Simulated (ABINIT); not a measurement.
# A GW chain in ABINIT: TlBr (Pm-3m)

How does a plane-wave GW calculation on TlBr (Pm-3m) run from the first input to the gap?

Main program and level: ABINIT 10.8.3; PBE and many-body steps on it, plane waves.

This is a report of a sequence of runs, with most program output left out.

### Step 1. The structure

It takes space group Pm-3m (No. 221, cubic). The conventional cell has a = 3.980 Å, b = 3.980 Å, c = 3.980 Å, α = 90.00°, β = 90.00°, γ = 90.00°. Nearest to Tl lie 8 Br at 3.45 Å. Br has 8 Tl at 3.45 Å nearest. Farther neighbours and most contacts between anions are not listed.

As a file:

```cif
data_structure
_symmetry_space_group_name_H-M 'Pm-3m'
_symmetry_Int_Tables_number 221
_cell_length_a 3.9800
_cell_length_b 3.9800
_cell_length_c 3.9800
_cell_angle_alpha 90.000
_cell_angle_beta 90.000
_cell_angle_gamma 90.000
_cell_volume 63.04
loop_
_atom_site_label
_atom_site_type_symbol
_atom_site_symmetry_multiplicity
_atom_site_Wyckoff_symbol
_atom_site_fract_x
_atom_site_fract_y
_atom_site_fract_z
_atom_site_occupancy
Tl1 Tl 1 a 0.00000 0.00000 0.00000 1
Br1 Br 1 b 0.50000 0.50000 0.50000 1
```

The cell and positions come from the Crystallography Open Database and are kept as given unless a step says otherwise. Spin-orbit coupling is left out unless a step names it.

### Step 2. Ground state

This step: ABINIT 10.8.3; DFT, PBE, plane waves, norm-conserving pseudopotentials.

The ground-state density comes first.

The input, run.abi:

```
acell 3*1.0 Angstrom
rprim 
  3.980000000000 0.000000000000 0.000000000000
  0.000000000000 3.980000000000 0.000000000000
  0.000000000000 0.000000000000 3.980000000000
ntypat 2
znucl 81 35
natom 2
typat 1 2
xred 
  0.000000000000 0.000000000000 0.000000000000
  0.500000000000 0.500000000000 0.500000000000
pp_dirpath "pseudos"
pseudos "Tl.upf, Br.upf"
ecut 34
ngkpt 6 6 6
nshiftk 1
shiftk 0 0 0
kptopt 1
chksymbreak 0
nband 24
occopt 1
tolvrs 1e-10
nstep 60
prtwf 0
optforces 0
optstress 0
indata_prefix "in"
outdata_prefix "out"
tmpdata_prefix "tmp"
```

The run is started by

```sh
$ OMP_NUM_THREADS=1 mpirun -n 4 abinit run.abi > log
```

It took 19 s on 4 MPI ranks of Intel Xeon Platinum 8488C (Sapphire Rapids), shared host; peak memory 0.34 GiB.

Numbers from this step:

```yaml
total_energy: -8884.3398 eV
gap: 1.863 eV
k_of_the_valence_top: 0.5, 0, 0
k_of_the_conduction_bottom: 0.5, 0, 0
least_direct_gap: 1.863 eV
```

The gap is direct, at (0.500, 0.000, 0.000).

### Step 3. Bands along the symmetry lines

Levels along a band path, at the cheap level, show where the edges lie and whether the meshes to come will hold them.

The input, run.abi:

```
acell 3*1.0 Angstrom
rprim 
  3.980000000000 0.000000000000 0.000000000000
  0.000000000000 3.980000000000 0.000000000000
  0.000000000000 0.000000000000 3.980000000000
ntypat 2
znucl 81 35
natom 2
typat 1 2
xred 
  0.000000000000 0.000000000000 0.000000000000
  0.500000000000 0.500000000000 0.500000000000
pp_dirpath "pseudos"
pseudos "Tl.upf, Br.upf"
ecut 34
iscf -2
irdden 1
kptopt 0
nkpt 50
kpt 
  0.00000000 0.00000000 0.00000000
  0.00000000 0.06250000 0.00000000
  0.00000000 0.12500000 0.00000000
  0.00000000 0.18750000 0.00000000
  0.00000000 0.25000000 0.00000000
  0.00000000 0.31250000 0.00000000
  0.00000000 0.37500000 0.00000000
  0.00000000 0.43750000 0.00000000
  0.00000000 0.50000000 0.00000000
  0.06250000 0.50000000 0.00000000
  0.12500000 0.50000000 0.00000000
  0.18750000 0.50000000 0.00000000
  0.25000000 0.50000000 0.00000000
  0.31250000 0.50000000 0.00000000
  0.37500000 0.50000000 0.00000000
  0.43750000 0.50000000 0.00000000
  0.50000000 0.50000000 0.00000000
  0.43750000 0.43750000 0.00000000
  0.37500000 0.37500000 0.00000000
  0.31250000 0.31250000 0.00000000
  0.25000000 0.25000000 0.00000000
  0.18750000 0.18750000 0.00000000
  0.12500000 0.12500000 0.00000000
  0.06250000 0.06250000 0.00000000
  0.00000000 0.00000000 0.00000000
  0.06250000 0.06250000 0.06250000
  0.12500000 0.12500000 0.12500000
  0.18750000 0.18750000 0.18750000
  0.25000000 0.25000000 0.25000000
  0.31250000 0.31250000 0.31250000
  0.37500000 0.37500000 0.37500000
  0.43750000 0.43750000 0.43750000
  0.50000000 0.50000000 0.50000000
  0.43750000 0.50000000 0.43750000
  0.37500000 0.50000000 0.37500000
  0.31250000 0.50000000 0.31250000
  0.25000000 0.50000000 0.25000000
  0.18750000 0.50000000 0.18750000
  0.12500000 0.50000000 0.12500000
  0.06250000 0.50000000 0.06250000
  0.00000000 0.50000000 0.00000000
  0.50000000 0.50000000 0.50000000
  0.50000000 0.50000000 0.43750000
  0.50000000 0.50000000 0.37500000
  0.50000000 0.50000000 0.31250000
  0.50000000 0.50000000 0.25000000
  0.50000000 0.50000000 0.18750000
  0.50000000 0.50000000 0.12500000
  0.50000000 0.50000000 0.06250000
  0.50000000 0.50000000 0.00000000
istwfk *1
nband 26
nbdbuf 2
tolwfr 1e-08
nstep 40
prtwf 0
prtvol 0
indata_prefix "in"
outdata_prefix "out"
tmpdata_prefix "tmp"
```

Elapsed: 24 s, on 4 MPI ranks; peak memory 0.36 GiB.

This step gave:

| Property | Result |
| --- | --- |
| gap | 1.863 eV |
| k of the valence top | 0, 0.5, 0 |
| k of the conduction bottom | 0, 0.5, 0 |
| least direct gap | 1.863 eV |

The gap is 1.863 eV, as in the run before at this level.

The electronic bands at the labelled points (eV, zero at the top of the highest filled band):

```csv
point,band 16,band 17,band 18,band 19,band 20,band 21,band 22,band 23
Γ,-4.65,-1.30,-1.30,-1.30,7.02,7.02,7.23,7.23
halfway,-5.10,-1.07,-1.07,-0.92,4.08,6.49,6.49,7.40
X,-5.53,-0.80,-0.80,0.00,1.86,5.77,5.77,8.02
halfway,-4.99,-2.10,-1.12,-0.76,3.40,5.11,6.39,8.68
M,-3.75,-2.93,-2.93,-0.72,4.87,4.87,7.39,7.70
halfway,-4.98,-2.18,-0.92,-0.37,3.63,5.45,6.50,8.65
Γ,-4.65,-1.30,-1.30,-1.30,7.02,7.02,7.23,7.23
halfway,-4.73,-1.84,-1.84,-0.57,4.45,4.45,4.91,9.99
R,-2.75,-1.92,-1.92,-1.92,2.15,2.15,2.15,12.81
halfway,-4.47,-2.07,-1.43,-1.39,3.49,3.64,5.83,9.76
X,-5.53,-0.80,-0.80,0.00,1.86,5.77,5.77,8.02
jump to R,-2.75,-1.92,-1.92,-1.92,2.15,2.15,2.15,12.81
halfway,-3.34,-2.49,-2.49,-1.38,3.42,3.42,4.13,9.71
M,-3.75,-2.93,-2.93,-0.72,4.87,4.87,7.39,7.70
```

### Step 4. Empty states on the mesh, 2×2×2 mesh, 48 bands

The sums over transitions need many empty states on a uniform mesh; this step solves for them.

The input, run.abi:

```
acell 3*1.0 Angstrom
rprim 
  3.980000000000 0.000000000000 0.000000000000
  0.000000000000 3.980000000000 0.000000000000
  0.000000000000 0.000000000000 3.980000000000
ntypat 2
znucl 81 35
natom 2
typat 1 2
xred 
  0.000000000000 0.000000000000 0.000000000000
  0.500000000000 0.500000000000 0.500000000000
pp_dirpath "pseudos"
pseudos "Tl.upf, Br.upf"
ecut 34
ngkpt 2 2 2
nshiftk 1
shiftk 0 0 0
kptopt 1
chksymbreak 0
iscf -2
irdden 1
istwfk *1
nband 48
nbdbuf 4
tolwfr 1e-09
nstep 60
prtvol 0
indata_prefix "in"
outdata_prefix "out"
tmpdata_prefix "tmp"
```

Wall time 7.6 s (4 MPI ranks); peak memory 0.3 GiB; 29 s of CPU time.

Numbers from this step:

| Property | Result |
| --- | --- |
| gap | 1.863 eV |
| k of the valence top | 0.5, 0, 0 |
| k of the conduction bottom | 0.5, 0, 0 |
| least direct gap | 1.863 eV |
| k points computed | 4 |
| lowest point of the top converged band, above the valence top | 24.27 eV |

On this mesh the gap is 1.863 eV.

### Step 5. Screening, 2×2×2 mesh, 44 bands, screening to 87.1 eV

The RPA dielectric matrix is built and inverted for each q.

This step: RPA screening on PBE, plane waves, norm-conserving pseudopotentials.

Edit run.abi of step 4 so:

```diff
@@ -20,10 +20,11 @@
 chksymbreak 0
-iscf -2
-irdden 1
 istwfk *1
-nband 48
-nbdbuf 4
-tolwfr 1e-09
-nstep 60
-prtvol 0
+occopt 1
+irdwfk 1
+optdriver 3
+nband 44
+ecuteps 3.2
+inclvkb 2
+awtr 1
+symchi 1
 indata_prefix "in"
```

Wall time 4.4 s (4 MPI ranks); peak memory 0.41 GiB.

This step gave:

- ε∞ with local fields, on this mesh, along the program's q direction: 15.94
- the same without local fields: 17.91
- plasma frequency: 28.83 eV
- plane waves in the screening matrix: 123

Local fields lower ε∞ by 11 %. On a Γ-centred mesh this coarse the value itself is usually too large, while a short band sum pulls it down.

### Step 6. Self-energy, 2×2×2 mesh, 44 bands, screening to 87.1 eV

The self-energy is evaluated for the states that the input lists, and the levels follow from it, in one-shot runs by the linearised quasiparticle equation.

This step: G0W0 on PBE, plane waves, norm-conserving pseudopotentials.

Edit run.abi of step 5 so:

```diff
@@ -23,8 +23,17 @@
 irdwfk 1
-optdriver 3
+optdriver 4
 nband 44
+gwcalctyp 0
+ecutsigx 34
+symsigma 1
+nkptgw 2
+kptgw 
+  0.5000000000 0.0000000000 0.0000000000
+  0.0000000000 0.0000000000 0.0000000000
+bdgw 
+  17 22
+  17 21
 ecuteps 3.2
-inclvkb 2
-awtr 1
-symchi 1
+irdscr 1
+ppmodel 1
 indata_prefix "in"
```

Run time: 4 s. Hardware: 4 MPI ranks; peak memory 0.55 GiB; 15 s of CPU time.

This step gave:

- G0W0 gap on the points computed: 2.984 eV
- starting gap on the mesh: 1.863 eV
- k of the valence top: 0.5, 0, 0
- k of the conduction bottom: 0.5, 0, 0
- Z at the valence top: 0.804
- Z at the conduction bottom: 0.825
- least direct G0W0 gap on the computed points: 2.984 eV

The gap on the mesh goes from 1.86 eV to 2.98 eV, a correction of +1.12 eV.

Limits: finite bands, cutoff and mesh; no spin-orbit coupling; coarse k mesh. v1 is the top filled band, c1 the lowest empty one. The levels before and after the correction (eV, zero at the valence-band top of each column):

```csv
,conduction bottom,valence top
Kohn-Sham,1.86,0.00
G0W0,2.98,0.00
```

```csv
,level,energy (eV)
Kohn-Sham,(0.5 0 0) v3-v2,-0.802
Kohn-Sham,(0.5 0 0) v1,0.000
Kohn-Sham,(0.5 0 0) c1,1.863
Kohn-Sham,(0.5 0 0) c2-c3,5.772
G0W0,(0.5 0 0) v3-v2,-1.259
G0W0,(0.5 0 0) v1,0.000
G0W0,(0.5 0 0) c1,2.984
G0W0,(0.5 0 0) c2-c3,7.475
```

### Step 7. Where the time went

Times are wall times on 4 MPI ranks of Intel Xeon Platinum 8488C (Sapphire Rapids), shared host, good to a factor of about two.

```csv
step,time,share,memory (GiB)
ground state,19 s,32 %,0.34
bands along the symmetry lines,24 s,40 %,0.36
empty states on the mesh,7.6 s,13 %,0.3
screening,4.4 s,8 %,0.41
self-energy,4 s,7 %,0.55
```

### Step 8. What came out

| Property | Result |
| --- | --- |
| PBE gap | 1.86 eV, direct |
| G0W0 gap on the mesh | 2.98 eV |
| GW settings | 2×2×2 mesh, 44 bands, screening to 87.1 eV, Godby-Needs plasmon pole |
| known limits | not at the basis limit; no spin-orbit coupling; coarse k mesh |

**Reading.** G0W0 moves the gap on the mesh from 1.86 eV to 2.98 eV (+1.12 eV), with Z of 0.80 and 0.82 at the edges. Local fields lower the RPA ε∞ on this mesh from 17.91 to 15.94; a Γ-centred mesh this coarse tends to raise both, most where the direct gap is narrow, while a short band sum lowers them. Only 2 of the mesh's irreducible points were corrected, so a valley elsewhere could overtake. Bands and cutoff are finite, so the gap is not at the basis limit. The miss can reach some tenths of an eV and take either sign; the mesh is an error of its own. In the G0W0 run levels were corrected at 2 k points alone, so a gap called «on the mesh» is the least over those, and an edge elsewhere would be missed. The 2×2×2 mesh is coarse for this cell, which bears on the long-range parts of exchange and screening. Where an edge is built on 6p states of lead, bismuth or thallium, scalar-relativistic gaps usually stand too wide, by a few tenths to over one eV. The many-body steps are scalar-relativistic: spin-orbit coupling is not in them.

[Paths, hosts, dates, memory and timing lines, banners, echoed tables and standing remarks are left out of the program output.]

[Logs are printed without paths, hosts, clocks, repeated set-up lines and the standing remarks that a program may print on its own settings, such as how far it seeks lower states.]

[Runs of the session that timed out or met a known fault of the program may be left out.]

[Hosts, paths, dates, database ids (printed as entryN), source tags and the programs' standing remarks are cut or masked in the printed files.]

[G0W0 gaps are taken among the corrected bands and points alone; a level outside them can change the order at an edge.]

[Where the unnamed code stands beside ABINIT at settings called matched, ABINIT's density can come from a denser mesh and the files from another edition; pairs whose starting gaps differed by over 0.03 eV were left out, so agreement reads better than it is.]
